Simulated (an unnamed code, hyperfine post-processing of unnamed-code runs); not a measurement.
# CaCl2: muon and muonium states

Wanted: stable muon positions in CaCl2, their energies and their couplings to electrons and nuclei. The muon is a hydrogen atom in the runs.

Method: DFT, PBE, plane-wave PAW, PAW set soft_2, spin-polarised where the cell is neutral, scalar-relativistic, in the unnamed code.

Most raw output is cut from this account.

## Step 1: Set-up

The cell holds 13 atoms: 4 Ca, 8 Cl and 1 H. Its edges and angles: a = 6.405 Å, b = 6.405 Å, c = 8.369 Å, α = 90.0°, β = 90.0°, γ = 90.0°. It derives from CaCl2. Nearest the centre at fractional (0.113, 0.636, -0.002): H13 at 0.00 Å, Cl6 at 2.39 Å, Cl5 at 2.43 Å, Ca1 at 2.44 Å, Cl7 at 2.46 Å, Cl11 at 2.69 Å, Ca4 at 3.35 Å, Ca3 at 3.37 Å. The cell carries charge +1.

Coordinates:

```cif
data_structure
_symmetry_space_group_name_H-M 'P 1'
_symmetry_Int_Tables_number 1
_cell_length_a 6.4052
_cell_length_b 6.4052
_cell_length_c 8.3687
_cell_angle_alpha 90.000
_cell_angle_beta 90.000
_cell_angle_gamma 90.000
_cell_volume 343.34
loop_
_atom_site_label
_atom_site_type_symbol
_atom_site_fract_x
_atom_site_fract_y
_atom_site_fract_z
_atom_site_occupancy
Ca1 Ca 0.00000 0.00000 0.00000 1
Ca2 Ca 0.00000 0.00000 0.50000 1
Ca3 Ca 0.50000 0.50000 0.25000 1
Ca4 Ca 0.50000 0.50000 0.75000 1
Cl5 Cl 0.19680 0.80320 0.25000 1
Cl6 Cl 0.19680 0.80320 0.75000 1
Cl7 Cl 0.30320 0.30320 0.00000 1
Cl8 Cl 0.30320 0.30320 0.50000 1
Cl9 Cl 0.80320 0.19680 0.25000 1
Cl10 Cl 0.80320 0.19680 0.75000 1
Cl11 Cl 0.69680 0.69680 0.00000 1
Cl12 Cl 0.69680 0.69680 0.50000 1
H13 H 0.11307 0.63626 0.99761 1
```

## Step 2: Start at (0.113, 0.636, -0.002), cell charge +1

The muon is put into a void, 2.39 Å from the nearest atom. The cell has one electron fewer, as for a bare positive muon.

Input file input.yaml:

```yaml
crystal:
  lattice:
    - [6.40523845, 0.0, 0.0]
    - [0.0, 6.40523845, 0.0]
    - [0.0, 0.0, 8.3686509]
  atoms:
    - { symbol: Ca, position: [0.0, 0.0, 0.0] }
    - { symbol: Ca, position: [0.0, 0.0, 0.5] }
    - { symbol: Ca, position: [0.5, 0.5, 0.25] }
    - { symbol: Ca, position: [0.5, 0.5, 0.75] }
    - { symbol: Cl, position: [0.19679613, 0.80320387, 0.25] }
    - { symbol: Cl, position: [0.19679613, 0.80320387, 0.75] }
    - { symbol: Cl, position: [0.30320387, 0.30320387, 0.0] }
    - { symbol: Cl, position: [0.30320387, 0.30320387, 0.5] }
    - { symbol: Cl, position: [0.80320387, 0.19679613, 0.25] }
    - { symbol: Cl, position: [0.80320387, 0.19679613, 0.75] }
    - { symbol: Cl, position: [0.69679613, 0.69679613, 0.0] }
    - { symbol: Cl, position: [0.69679613, 0.69679613, 0.5] }
    - { symbol: H, position: [0.11307, 0.63626, -0.00239] }
total_charge: 1
kpoints:
  mp_grid: { grid: [2, 2, 2] }
scf:
  lower_state_search: "off"
  occupations: { method: fermi_dirac, width: 0.02 }
hamiltonian:
  xc: pbe
output:
  efg:
    contact_densities: true
    quadrupole_moments_barn: { Ca: -0.0408, Cl: -0.08112 }
  forces: true
# [... lines on directions and stored grids left out ...]
relax:
  f_tol: 0.03
  max_steps: 35
```

Run with:

```bash
> dft run input.yaml --threads 2 --pin off --max-ram 5120MiB --backend cpu --events-out ev --progress --plain --runs-dir out
```

Wall time 64 s (2 threads of Arm Neoverse V1, shared host); peak memory 0.68 GiB.

Relaxation path:

| step | energy less that of the first step (eV) | largest force component (eV/Å) |
| --- | --- | --- |
| 1 | 0.0000 | 1.0784 |
| 2 | -0.8372 | 0.8899 |
| 3 | -1.3624 | 1.1030 |
| 4 | -1.8795 | 1.2135 |
| 5 | -1.8521 | 4.1600 |
| 6 | -2.1209 | 0.8447 |
| 7 | -2.2652 | 0.7556 |
| 8 | -2.3765 | 0.3959 |
| 9 | -2.4365 | 0.1444 |
| 10 | -2.4781 | 0.0871 |
| 11 | -2.4917 | 0.1512 |
| 12 | -2.5146 | 0.0622 |
| 13 | -2.5192 | 0.0483 |
| 14 | -2.5226 | 0.0433 |
| 15 | -2.5231 | 0.0130 |
| 16 | -2.5231 | 0.0130 |

Relaxation step 5 was tried and not accepted.

The atoms that moved most (Å):

```csv
atom,dx,dy,dz,length
H13,0.409,-0.528,-0.753,1.006
Cl7,-0.413,0.421,-0.111,0.600
Cl5,0.206,0.381,-0.016,0.433
Cl10,-0.244,-0.271,0.047,0.368
Cl8,-0.160,0.286,0.126,0.352
Cl12,0.322,-0.126,-0.060,0.351
Cl9,-0.294,-0.120,0.138,0.346
Cl11,0.156,-0.295,0.083,0.344
```

Final coordinates:

```cif
data_structure
_symmetry_space_group_name_H-M 'P 1'
_symmetry_Int_Tables_number 1
_cell_length_a 6.4052
_cell_length_b 6.4052
_cell_length_c 8.3687
_cell_angle_alpha 90.000
_cell_angle_beta 90.000
_cell_angle_gamma 90.000
_cell_volume 343.34
loop_
_atom_site_label
_atom_site_type_symbol
_atom_site_fract_x
_atom_site_fract_y
_atom_site_fract_z
_atom_site_occupancy
Ca1 Ca 0.95492 0.99937 0.01961 1
Ca2 Ca 0.00751 0.01563 0.50495 1
Ca3 Ca 0.49282 0.52086 0.26597 1
Ca4 Ca 0.54336 0.51221 0.73661 1
Cl5 Cl 0.22891 0.86267 0.24807 1
Cl6 Cl 0.20101 0.79432 0.78803 1
Cl7 Cl 0.23874 0.36895 0.98670 1
Cl8 Cl 0.27818 0.34790 0.51510 1
Cl9 Cl 0.75737 0.17810 0.26647 1
Cl10 Cl 0.76512 0.15449 0.75560 1
Cl11 Cl 0.72116 0.65078 0.00995 1
Cl12 Cl 0.74708 0.67710 0.49288 1
H13 H 0.17687 0.55390 0.90767 1
```

Nearest to the muon at the end: Cl 1.41 Å, Cl 1.84 Å, Ca 2.76 Å, Cl 3.10 Å, Ca 3.32 Å, Cl 3.48 Å. The second moment of the nuclear dipoles gives a zero-field width Δ of 0.141 μs⁻¹.

## Step 3: Start at (0.113, 0.636, -0.002), neutral cell

The muon is put into a void, 2.39 Å from the nearest atom. The cell keeps the electron, as for muonium.

input.yaml, as its differences from that of step 2:

```diff
@@ -18,4 +18,5 @@
     - { symbol: Cl, position: [0.69679613, 0.69679613, 0.5] }
-    - { symbol: H, position: [0.11307, 0.63626, -0.00239] }
-total_charge: 1
+    - { symbol: H, position: [0.11307, 0.63626, -0.00239], spin: 0.8 }
+magnetization:
+  spin_polarized: true
 kpoints:
```

Wall time 94 s (2 threads); peak memory 0.77 GiB.

The steps of the relaxation:

```csv
step,energy less that of the first step (eV),largest force component (eV/Å)
1,0.0000,0.3482
2,-0.0649,0.1660
3,-0.0885,0.0644
4,-0.1024,0.0293
5,-0.1086,0.0142
6,-0.1109,0.0173
7,-0.1127,0.0300
8,-0.1142,0.0150
9,-0.1142,0.0150
```

The atoms that moved most (Å):

```
atom      dx      dy      dz  length
 H13  -0.516  -0.443   0.019   0.680
Cl11  -0.256   0.275  -0.002   0.375
 Cl7   0.244  -0.174  -0.002   0.300
 Cl9   0.206   0.183  -0.048   0.280
Cl10   0.206   0.183   0.045   0.279
 Cl8   0.194  -0.102  -0.002   0.219
Cl12  -0.067   0.136  -0.002   0.151
 Cl6  -0.076  -0.070  -0.075   0.127
```

The relaxed structure:

```xyz
13
Lattice="6.4052 0.0000 0.0000 0.0000 6.4052 0.0000 0.0000 0.0000 8.3687" Properties=species:S:1:pos:R:3 pbc="T T T"
Ca    0.0685   -0.0534   -0.0017
Ca    0.0010    0.0867    4.1831
Ca    3.2385    3.2269    2.0919
Ca    3.2384    3.2270    6.2732
Cl    1.1849    5.0751    2.1640
Cl    1.1849    5.0748    6.2018
Cl    2.1860    1.7680   -0.0016
Cl    2.1357    1.8397    4.1824
Cl    5.3507    1.4437    2.0443
Cl    5.3502    1.4438    6.3214
Cl    4.2072    4.7377   -0.0017
Cl    4.3958    4.5988    4.1825
H     0.2086    3.6329   -0.0007
```

Nearest to the muon at the end: Cl 2.65 Å, Cl 2.72 Å, Ca 2.72 Å, Cl 2.78 Å, Cl 2.78 Å, Cl 3.25 Å. The cell keeps 1.00 μB; muon coupling A_iso 4378 MHz.

## Step 4: Start at (0.385, 0.705, 0.311), cell charge +1

The muon is put 1.45 Å from its nearest atom, a rough guess at a bonding site. The cell has one electron fewer, as for a bare positive muon.

input.yaml, as its differences from that of step 3:

```diff
@@ -18,5 +18,4 @@
     - { symbol: Cl, position: [0.69679613, 0.69679613, 0.5] }
-    - { symbol: H, position: [0.11307, 0.63626, -0.00239], spin: 0.8 }
-magnetization:
-  spin_polarized: true
+    - { symbol: H, position: [0.38464, 0.70535, 0.31051] }
+total_charge: 1
 kpoints:
@@ -33,3 +32,2 @@
   forces: true
-# [... lines on directions and stored grids left out ...]
 relax:
```

Wall time 49 s (2 threads); peak memory 0.65 GiB; 95 s of CPU time.

Relaxation path:

```
step  energy less that of the first step (eV)  largest force component (eV/Å)
   1                                   0.0000                          5.4176
   2                                  -1.7227                          2.6004
   3                                  -2.3840                          1.1102
   4                                  -2.6826                          0.5736
   5                                  -2.8369                          0.2021
   6                                  -2.8899                          0.4233
   7                                  -2.9310                          0.1086
   8                                  -2.9430                          0.0845
   9                                  -2.9402                          0.1926
  10                                  -2.9552                          0.0558
  11                                  -2.9618                          0.0714
  12                                  -2.9659                          0.0582
  13                                  -2.9584                          0.4083
  14                                  -2.9672                          0.0101
```

Relaxation steps 9, 13 were tried and not accepted.

The atoms that moved most (Å):

```csv
atom,dx,dy,dz,length
H13,0.398,0.657,0.692,1.034
Cl12,-0.412,0.321,-0.230,0.570
Cl6,-0.370,-0.295,-0.135,0.492
Cl7,0.140,-0.413,-0.183,0.473
Ca3,-0.066,-0.369,-0.235,0.443
Cl8,0.301,-0.243,-0.038,0.389
Cl9,0.285,0.156,-0.071,0.332
Cl11,-0.275,0.070,0.004,0.284
```

Nearest to the muon at the end: Cl 1.42 Å, Cl 1.83 Å, Ca 2.76 Å, Cl 3.11 Å, Ca 3.32 Å, Cl 3.48 Å. The second moment of the nuclear dipoles gives a zero-field width Δ of 0.141 μs⁻¹.

## Step 5: Start at (0.447, 0.808, 0.393), neutral cell

The electron is added to the relaxed positive state, to see whether it binds there.

Input file input.yaml:

```yaml
crystal:
  lattice:
    - [6.40523845, 0.0, 0.0]
    - [0.0, 6.40523845, 0.0]
    - [0.0, 0.0, 8.3686509]
  atoms:
    - { symbol: Ca, position: [-0.0143636567, -0.0206220183, -0.0096007377] }
    - { symbol: Ca, position: [0.0020536743, 0.0311026878, 0.505556072] }
    - { symbol: Ca, position: [0.4897423765, 0.4423142158, 0.2219709704] }
    - { symbol: Ca, position: [0.4806825104, 0.4934362959, 0.7513633543] }
    - { symbol: Cl, position: [0.2078315369, 0.7851841957, 0.2739623256] }
    - { symbol: Cl, position: [0.1390249885, 0.7571492115, 0.733886688] }
    - { symbol: Cl, position: [0.3251021381, 0.2387595962, -0.0218237241] }
    - { symbol: Cl, position: [0.3502282259, 0.265236792, 0.4954157658] }
    - { symbol: Cl, position: [0.8476880966, 0.2211030402, 0.2414699185] }
    - { symbol: Cl, position: [0.8235746345, 0.2291152502, 0.7519946765] }
    - { symbol: Cl, position: [0.6538332853, 0.7077509409, 0.0005245043] }
    - { symbol: Cl, position: [0.6325287434, 0.7468892488, 0.472550236] }
    - { symbol: H, position: [0.4467134461, 0.8079305434, 0.3932399503], spin: 0.8 }
magnetization:
  spin_polarized: true
kpoints:
  mp_grid: { grid: [2, 2, 2] }
scf:
  lower_state_search: "off"
  occupations: { method: fermi_dirac, width: 0.02 }
hamiltonian:
  xc: pbe
output:
  efg:
    contact_densities: true
    quadrupole_moments_barn: { Ca: -0.0408, Cl: -0.08112 }
  forces: true
# [... lines on directions and stored grids left out ...]
relax:
  f_tol: 0.03
  max_steps: 35
```

Wall time 2.2 min (2 threads); peak memory 0.79 GiB.

Step by step:

```
step  energy less that of the first step (eV)  largest force component (eV/Å)
   1                                   0.0000                          0.7469
   2                                  -0.2510                          1.3889
   3                                  -0.7042                          1.6743
   4                                  -1.0671                          1.2341
   5                                  -1.3234                          0.5965
   6                                  -1.5003                          0.4134
   7                                  -1.6221                          0.2783
   8                                  -1.6921                          0.2632
   9                                  -1.7473                          0.1608
  10                                  -1.7798                          0.0804
  11                                  -1.7930                          0.0237
  12                                  -1.7930                          0.0237
  13                                  -1.7939                          0.0143
```

The atoms that moved most (Å):

```
atom      dx      dy      dz  length
 H13   0.438   0.742  -1.159   1.445
 Cl5  -0.444  -0.245  -0.162   0.532
Cl12   0.231  -0.335   0.336   0.528
 Ca3   0.016   0.339   0.276   0.438
 Ca2  -0.090  -0.301  -0.009   0.314
 Cl7  -0.050   0.151   0.261   0.306
 Cl6   0.187   0.077   0.174   0.267
 Cl8  -0.205  -0.025   0.039   0.211
```

Final coordinates:

```
Ca Cl H
1.0
     6.40524    0.00000    0.00000
     0.00000    6.40524    0.00000
     0.00000    0.00000    8.36865
Ca Cl H
4 8 1
Direct
  0.98829 0.98373 0.00456
  0.98794 0.98415 0.50444
  0.49222 0.49524 0.25498
  0.48304 0.47482 0.75470
  0.13858 0.74697 0.25462
  0.16819 0.76923 0.75464
  0.31729 0.26231 0.00937
  0.31816 0.26127 0.50010
  0.82382 0.21274 0.25450
  0.81599 0.20093 0.75457
  0.66752 0.69557 0.99665
  0.66852 0.69455 0.51268
  0.51509 0.92385 0.25470
```

Nearest to the muon at the end: Cl 2.66 Å, Cl 2.71 Å, Ca 2.75 Å, Cl 2.78 Å, Cl 2.79 Å, Cl 3.24 Å. The cell keeps 1.00 μB; muon coupling A_iso 4386 MHz.

## Step 6: The sites together

```
start  cell charge  energy above the lowest of this charge (eV)  nearest atoms (Å)  A_iso (MHz)  Δ (μs⁻¹)
    1           +1                                         0.00   Cl 1.41, Cl 1.84            -     0.141
    1            0                                         0.00   Cl 2.65, Cl 2.72         4378         -
    2           +1                                         0.00   Cl 1.42, Cl 1.83            -     0.141
    2            0                                         0.00   Cl 2.66, Cl 2.71         4386         -
```

## Step 7: Results

* lowest site found, positive muon: Cl 1.41, Cl 1.84 Å; Δ 0.141 μs⁻¹
* lowest site found, muonium: Cl 2.66, Cl 2.71 Å; A_iso 4386 MHz

**Reading.** The positive muon binds to one Cl at 1.41 Å. The lowest neutral state keeps 98 % of free muonium's measured coupling (4463 MHz, which PBE overshoots by a few per cent), a compact atom in a cage. In zero field the polarisation of the positive muon would relax on a scale of 1/Δ = 7.1 μs. Free of nuclear spins, muonium would precess near 14 MHz per mT in a weak transverse field; couplings to neighbouring nuclei split and damp that line. Two starts end with the same nearest neighbours, probably on sites alike in the crystal; the cell's shape and the force tolerance can still part their energies a little. Only a few starting points were tried, so a lower site may exist. The muon is held at rest: its zero-point motion, several tenths of an eV, can reorder sites and changes contact couplings. A charged cell sits in a uniform background, and the muon's images lie only 6.4 Å apart, which can shift site energies by tenths of an eV. Semilocal functionals tend to spread the electron of a neutral centre too far.

[Logs are printed without paths, hosts, clocks, repeated set-up lines and the standing remarks that a program may print on its own settings, such as how far it seeks lower states.]

[Hosts, paths, dates, database ids (printed as entryN), source tags and the programs' standing remarks are cut or masked in the printed files.]
